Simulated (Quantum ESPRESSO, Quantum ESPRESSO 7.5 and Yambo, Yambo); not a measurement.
## MoSeS (2H monolayer (Janus)): G0W0 with and without spin-orbit coupling

Wanted: the effect of spin-orbit coupling on the quasiparticle gap of MoSeS (2H monolayer (Janus)).

Program: Quantum ESPRESSO 7.5 and Yambo 5.3.0. Level of theory: PBE and many-body steps on it, plane waves. Results are calculated unless marked as measured.

**Experimental background.**

- Gap 1.755 eV: optical gap, A-exciton transition energy from PL; photoluminescence; 77 K; monolayer (exfoliated MoSe2 monolayer thermally sulfurized at 800 C) on SiO2/Si (“Lifetime of Excitons in Janus Monolayer MoSSe Prepared from Exfoliated MoSe2”, 2021, arxiv:2112.11211).

Report form: the programs' logs are mostly left out.

### 1. The starting structure

The cell holds 3 atoms: 1 Mo, 1 S and 1 Se. Cell: a = 3.252 Å, b = 3.252 Å, c = 16.000 Å, α = 90.0°, β = 90.0°, γ = 120.0°. Vacuum lies along c.

The structure was relaxed with PBE. The runs that relaxed it are not among those shown.

### 2. Empty states on the mesh, 6×6×1 mesh, 101 bands

This step: Quantum ESPRESSO 7.5; DFT, PBE, plane waves, norm-conserving pseudopotentials.

The sums over transitions need many empty states on a uniform mesh; this step solves for them.

pw.in reads:

```
&control
  calculation = 'nscf'
  prefix = 'x'
  outdir = 'o'
  pseudo_dir = 'pseudo'
/
&system
  ibrav = 0
  nat = 3
  ntyp = 3
  ecutwfc = 104.0
  nbnd = 101
  force_symmorphic = .true.
/
&electrons
  conv_thr = 1e-9
  electron_maxstep = 80
  diago_full_acc = .true.
  diago_thr_init = 5e-6
/
ATOMIC_SPECIES
  Mo 95.95 Mo.upf
  S 32.06 S.upf
  Se 78.971 Se.upf
CELL_PARAMETERS angstrom
  3.2520931010 -0.0000000003 0.0000000000
  -1.6260465503 2.8163952411 0.0000000000
  0.0000000000 0.0000000000 16.0000000000
ATOMIC_POSITIONS crystal
  Mo 0.3333333333 0.6666666667 0.5036921124
  S 0.6666666667 0.3333333333 0.5991880440
  Se 0.6666666667 0.3333333333 0.3971198436
K_POINTS automatic
  6 6 1 0 0 0
```

The run is started by

```
$ OMP_NUM_THREADS=1 mpirun -n 4 pw.x -nk 4 -in pw.in > pw.out
```

Wall time 36 s (4 MPI ranks of Arm Neoverse V1, shared host); peak memory 0.97 GiB; 2.4 min of CPU time.

Numbers from this step:

| Quantity | Value |
| --- | --- |
| gap | 1.560 eV |
| k of the valence top | 0, 0, 0 |
| k of the conduction bottom | 0.3333, 0.3333, 0 |
| least direct gap | 1.566 eV |
| k points computed | 7 |
| lowest point of the top converged band, above the valence top | 35.59 eV |

On this mesh the gap is 1.560 eV.

The density comes from a self-consistent run that is not shown.

### 3. Conversion and set-up

This step: Yambo 5.3.0; conversion and set-up on PBE, plane waves, norm-conserving pseudopotentials.

The states are converted to the many-body program's format and the q mesh is built.

The run is started by

```
$ (cd o/x.save; p2y > p2y.log; mv SAVE ../..); yambo > setup.log
```

### 4. Scalar-relativistic

Now the one-shot GW correction: screening in the RPA, then the self-energy of the levels asked for.

This step: G0W0 on PBE, plane waves, norm-conserving pseudopotentials.

gw1.in reads:

```
HF_and_locXC
gw0
dyson
ppa
em1d
rim_cut
rim_w
RandQpts= 3000000
RandGvec= 100 RL
CUTGeo= "slab z"
RandGvecW= 9 RL
EXXRLvcs= 104 Ry
VXCRLvcs= 416 Ry
Chimod= "HARTREE"
% BndsRnXp
 1 | 101 |
%
NGsBlkXp= 8 Ry
% LongDrXp
 1 | 1 | 0 |
%
% GbndRnge
 1 | 101 |
%
DysSolver= "n"
ExtendOut
PPAPntXp= 27.21138 eV
% QPkrange
 1 | 1 | 21 | 24 |
 7 | 7 | 21 | 24 |
%
```

The run is started by

```
$ OMP_NUM_THREADS=1 mpirun -n 4 yambo -F gw1.in -J gw1 -C gw1 > gw1.log
```

This step gave:

```
G0W0 gap on the points computed              : 2.420 eV
starting gap on the mesh                     : 1.560 eV
k of the valence top                         : 0.3333, 0.3333, 0
k of the conduction bottom                   : 0.3333, 0.3333, 0
least direct G0W0 gap on the computed points : 2.420 eV
Z at the valence top                         : 0.7376
Z at the conduction bottom                   : 0.7318
```

The gap on the mesh goes from 1.56 eV to 2.42 eV, a correction of +0.86 eV.

### 5. Empty states on the mesh, 6×6×1 mesh, 202 bands

This step: Quantum ESPRESSO 7.5; DFT, PBE with spin-orbit coupling, plane waves, norm-conserving pseudopotentials.

pw.in: that of step 2 with these lines changed.

```diff
@@ -11,4 +11,6 @@
   ecutwfc = 104.0
-  nbnd = 101
+  nbnd = 202
   force_symmorphic = .true.
+  noncolin = .true.
+  lspinorb = .true.
 /
```

The run is started by

```
$ OMP_NUM_THREADS=1 mpirun -n 4 pw.x -nk 4 -in pw.in > pw.out
```

The job ended after 3.7 min (4 MPI ranks; peak memory 2.8 GiB; 15 min of CPU time).

Numbers from this step:

```yaml
gap: 1.472 eV
k_of_the_valence_top: 0.3333, 0.3333, 0
k_of_the_conduction_bottom: 0.3333, 0.3333, 0
least_direct_gap: 1.472 eV
k_points_computed: 7
lowest_point_of_the_top_converged_band_above_the_valence_top: 35.51 eV
```

On this mesh the gap is 1.472 eV.

The density comes from a self-consistent run that is not shown, made with spin-orbit coupling and fully relativistic files.

### 6. Conversion and set-up

This step: Yambo 5.3.0; conversion and set-up on PBE with spin-orbit coupling, plane waves, norm-conserving pseudopotentials.

The run is started by

```
$ (cd o/x.save; p2y > p2y.log; mv SAVE ../..); yambo > setup.log
```

### 7. With spin-orbit coupling

This step: G0W0 on PBE with spin-orbit coupling, plane waves, norm-conserving pseudopotentials.

gw3.in reads:

```
HF_and_locXC
gw0
dyson
ppa
em1d
rim_cut
rim_w
RandQpts= 3000000
RandGvec= 100 RL
CUTGeo= "slab z"
RandGvecW= 9 RL
EXXRLvcs= 104 Ry
VXCRLvcs= 416 Ry
Chimod= "HARTREE"
% BndsRnXp
 1 | 202 |
%
NGsBlkXp= 8 Ry
% LongDrXp
 1 | 1 | 0 |
%
% GbndRnge
 1 | 202 |
%
DysSolver= "n"
ExtendOut
PPAPntXp= 27.21138 eV
% QPkrange
 7 | 7 | 41 | 48 |
 1 | 1 | 41 | 48 |
%
```

The run is started by

```
$ OMP_NUM_THREADS=1 mpirun -n 4 yambo -F gw3.in -J gw3 -C gw3 > gw3.log
```

Numbers from this step:

- G0W0 gap on the points computed: 2.325 eV
- starting gap on the mesh: 1.472 eV
- k of the valence top: 0.3333, 0.3333, 0
- k of the conduction bottom: 0.3333, 0.3333, 0
- least direct G0W0 gap on the computed points: 2.325 eV
- Z at the valence top: 0.7378
- Z at the conduction bottom: 0.7317

Against G0W0 in Yambo (6×6×1 mesh, 101 bands, screening to 108.8 eV, Godby-Needs plasmon pole), the gap moves by −0.095 eV.

### 8. Side by side

```
                     run   mesh  bands  screening cutoff (eV)  DFT gap (eV)  gap on the mesh (eV)  direct (eV)
     scalar-relativistic  6×6×1    101                  108.8         1.560                 2.420        2.420
with spin-orbit coupling  6×6×1    202                  108.8         1.472                 2.325        2.325
```

### 9. Summary of results

```yaml
scalar_relativistic: 2.420 eV
with_spin_orbit_coupling: 2.325 eV
known_limits: not at the basis limit; no spin-orbit coupling in some runs
```

With spin-orbit coupling: −0.095 eV against scalar-relativistic, −0.088 eV of it in the start. Against experiment, by with spin-orbit coupling: the direct gap of 2.32 eV lies +0.57 eV from the measured 1.755 eV (exciton, 77 K, on SiO2/Si, 2021). An exciton line or allowed optical edge lies below the quasiparticle gap by the binding energy; a forbidden edge can push the onset above it. The computed sheet is free-standing; a substrate or cover screens it further and lowers both gap and binding, while the exciton line moves little. These are gaps on the mesh, at modest bands and cutoff. The calculation has static nuclei and no excitons; a measured gap holds zero-point and thermal motion, which mostly lowers it. Bands and cutoff are finite, so the gap is not at the basis limit. The miss can reach some tenths of an eV and take either sign; the mesh is an error of its own. In the G0W0 runs levels were corrected at 2 k points alone, so a gap called «on the mesh» is the least over those, and an edge elsewhere would be missed.

[Paths, hosts, dates, memory and timing lines, banners, echoed tables and standing remarks are left out of the program output.]

[Logs are printed without paths, hosts, clocks, repeated set-up lines and the standing remarks that a program may print on its own settings, such as how far it seeks lower states.]

[Runs of the session that timed out or met a known fault of the program may be left out.]

[Hosts, paths, dates, database ids (printed as entryN), source tags and the programs' standing remarks are cut or masked in the printed files.]
